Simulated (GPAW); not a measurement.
Consider La2O3 (P-3m1).

```cif
data_structure
_symmetry_space_group_name_H-M 'P 1'
_symmetry_Int_Tables_number 1
_cell_length_a 3.9308
_cell_length_b 3.9308
_cell_length_c 6.1120
_cell_angle_alpha 90.000
_cell_angle_beta 90.000
_cell_angle_gamma 120.000
_cell_volume 81.78
loop_
_atom_site_label
_atom_site_type_symbol
_atom_site_fract_x
_atom_site_fract_y
_atom_site_fract_z
_atom_site_occupancy
La1 La 0.33333 0.66667 0.24624 1
La2 La 0.66667 0.33333 0.75376 1
O3 O 0.00000 0.00000 0.00000 1
O4 O 0.33333 0.66667 0.64589 1
O5 O 0.66667 0.33333 0.35411 1
```

Absorber: atom 1, with 3 O at 2.36 Å, 1 O at 2.44 Å and 3 O at 2.72 Å (7-fold, site symmetry 3m). Method: GPAW, LDA, full core hole (charged cell), 15-atom cell with 6.8 Å between holes, 4×4×4 k points, dipole transitions, Gaussian full width 3.41 eV up to 4 eV, rising linearly to 3.5 eV at 25 eV, without spin-orbit coupling.

**Question.** What does the La L₃ edge look like?

Main maxima up to 29 eV above the zero (height): 2.0 eV (2.80) and 16.2 eV (0.62). At an L edge the dipole rule selects empty d (and weakly s) states on the absorber, and the strong line at the onset measures the empty part of its d band. 

The La L₃ spectrum (energy from the lowest empty level; intensity scaled to a mean of 1 over the first 20 eV; polarised curves are means over the symmetry-equivalent atoms):

```tsv
E (eV)	isotropic	ε ⊥ c	ε ∥ c
-2.0	0.40	0.40	0.41
-1.4	0.75	0.73	0.77
-0.8	1.20	1.17	1.27
-0.2	1.71	1.65	1.82
0.4	2.18	2.10	2.32
1.0	2.54	2.47	2.67
1.6	2.75	2.72	2.81
2.2	2.79	2.81	2.76
2.8	2.66	2.73	2.54
3.4	2.39	2.48	2.21
4.0	2.02	2.11	1.83
4.6	1.62	1.70	1.46
5.2	1.25	1.30	1.14
5.8	0.93	0.97	0.87
6.4	0.69	0.70	0.67
7.0	0.51	0.50	0.54
7.6	0.40	0.38	0.45
8.2	0.34	0.31	0.40
8.8	0.32	0.29	0.38
9.4	0.33	0.30	0.38
10.0	0.35	0.34	0.38
10.6	0.39	0.39	0.40
11.2	0.43	0.43	0.42
11.8	0.47	0.47	0.46
12.4	0.50	0.51	0.49
13.0	0.53	0.54	0.53
13.6	0.56	0.56	0.56
14.2	0.58	0.58	0.59
14.8	0.60	0.60	0.61
15.4	0.61	0.61	0.63
16.0	0.62	0.61	0.63
16.6	0.62	0.61	0.62
17.2	0.61	0.62	0.61
17.8	0.61	0.62	0.59
18.4	0.61	0.62	0.58
19.0	0.60	0.62	0.56
19.6	0.59	0.61	0.56
20.2	0.57	0.58	0.55
20.8	0.54	0.55	0.54
21.4	0.52	0.51	0.54
22.0	0.50	0.48	0.55
22.6	0.50	0.46	0.56
23.2	0.49	0.45	0.57
23.8	0.49	0.45	0.58
24.4	0.50	0.46	0.57
25.0	0.50	0.47	0.56
25.6	0.51	0.48	0.55
26.2	0.52	0.51	0.55
26.8	0.55	0.54	0.56
27.4	0.58	0.58	0.57
28.0	0.61	0.62	0.59
28.6	0.65	0.67	0.62
29.2	0.70	0.72	0.65
29.8	0.74	0.76	0.68
```

Only the L₃ part is meant: spin–orbit coupling of the core level isn't computed and the L₂ copy isn't added. The script folds with a Gaussian, whereas the core hole's own line is a Lorentzian, so the onset is too steep and the first peak too high. The structure is a computed Materials Project entry and may be a hypothetical form.

Wall times of the underlying runs (GPAW, LDA, La2O3, cutoff 500 eV), all on 4 MPI ranks of AMD EPYC 7B13 (Zen 3), shared host:

| run | atoms | k-mesh | spectrum's k-mesh | empty bands | core hole | wall time |
| --- | --- | --- | --- | --- | --- | --- |
| SCF | 5 | 7×7×4 | – | – | – | 17 s |
| core-level spectrum | 15 | 3×3×3 | 4×4×4 | 179 | FCH | 4.6 min |

[Banner, clock and machine lines of the logs are left out without a mark of their own.]

[Logs are printed without paths, hosts, clocks, repeated set-up lines and the standing remarks that a program may print on its own settings, such as how far it seeks lower states.]

[Hosts, paths, dates, database ids (printed as entryN), source tags and the programs' standing remarks are cut or masked in the printed files.]

[Lists of maxima count a maximum above −3 eV only where it reaches 4 % of the highest in the window and stands out from its surroundings by 2 % of it (1.5 % where it reaches 55 %); shoulders and weaker maxima are passed over, and of the rest the first, up to two pre-edge ones and the few strongest are named.]
